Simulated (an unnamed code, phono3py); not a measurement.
# Si: lattice thermal conductivity, RTA xx against temperature, fitted and tested on a withheld row

The database entry behind the starting cell differs from later determinations by our own check (about 0.1 % short), so it need not match the best structure at ambient conditions.

System: Si, 2 Si in the cell, space group Fd-3m. Cell as run: a = 3.850, b = 3.850, c = 3.850 Å, angles 60.0, 60.0, 60.0°, 2 atoms. From the study “Phonon transport in Si (Fd-3m)”.

Method: DFT r2SCAN, scalar-relativistic, plane waves, PAW (unnamed code). Settings shared by all rows: cutoff 500 eV, 6×6×6 k-mesh, fixed occupations, third order supercell 3×3×3, pair cutoff 4.664 Å, distances inside cutoff 3, atoms in the supercell 54, q-mesh of the transport sums 19×19×19, isotopes natural, 6×6×6 q-mesh. A measured thermal conductivity near room temperature is 146 W/m/K (arXiv:1611.05481); the calculated 154 W/m/K differs by +6 %. Part of this agreement may be a cancellation, since four-phonon scattering and the shift of frequencies with temperature are both left out. The conductivities include the coherence part between close branches; the shares for grains, isotopes, branches and paths are of the relaxation-time populations alone. Cubic couplings among atoms farther apart than the pair cutoff are dropped, and neither the cutoff nor the q-mesh was shown to be converged here.

Computed values, one withheld:

```csv
temperature (K),"lattice thermal conductivity, RTA xx (W/m/K)"
100,881.1
150,405.2
200,256.0
300,150.0
400,?
500,85.0
600,70.3
800,52.5
1000,42.0
```

Fit the rows given and predict the lattice thermal conductivity, RTA xx at temperature = 400 K.

**Law.** When phonons scatter mainly on other phonons, their number grows with T and κ falls roughly as 1/T at high temperature, a straight line of ln κ against ln T. Only rows from 300 K up are used. In symbols, ln κ = c0 + c1 ln T, with lattice thermal conductivity, RTA xx in W/m/K.

**Fit.** Least squares on 5 rows: the means are 6.38154 for ln T and 4.28092 for ln κ; the sums about the means are Sxx = 0.856231 and Sxy = -0.904863. So c1 = Sxy/Sxx = -1.0568 and c0 = 4.28092 − c1 × 6.38154 = 11.025.

```
temperature (K)    ln T    ln κ  computed     fit  computed − fit
            300  5.7038  5.0106     150.0  148.00            2.00
            500  6.2146  4.4427      85.0   86.26           -1.26
            600  6.3969  4.2528      70.3   71.15           -0.85
            800  6.6846  3.9608      52.5   52.49            0.01
           1000  6.9078  3.7377      42.0   41.46            0.54
```

The exponent is c1 = -1.06, against −1 for the simple law.

**Prediction.** At temperature = 400 K, ln T = 5.9915, the fit gives ln κ = 4.6932, so the law predicts 109.20 W/m/K. The computed value is 107.9 W/m/K, 1.30 below the prediction (1.2 % of it). The row lies between fitted rows, so this is an interpolation.

Measured cost: 31 min on 8 threads of Intel Xeon at 2.70GHz, shared host (unnamed code, finite-displacement phonons and thermal conductivity, r2SCAN, Si, 2 atoms in the unit cell, k-mesh 6×6×6, cutoff 500 eV, q-mesh 6×6×6, third-order supercell 3×3×3, dense mesh 19×19×19).

[Logs are printed without paths, hosts, clocks, repeated set-up lines and the standing remarks that a program may print on its own settings, such as how far it seeks lower states.]

[Hosts, paths, dates, database ids (printed as entryN), source tags and the programs' standing remarks are cut or masked in the printed files.]

[A step with changed settings may run another functional than the one named; its input shows which.]
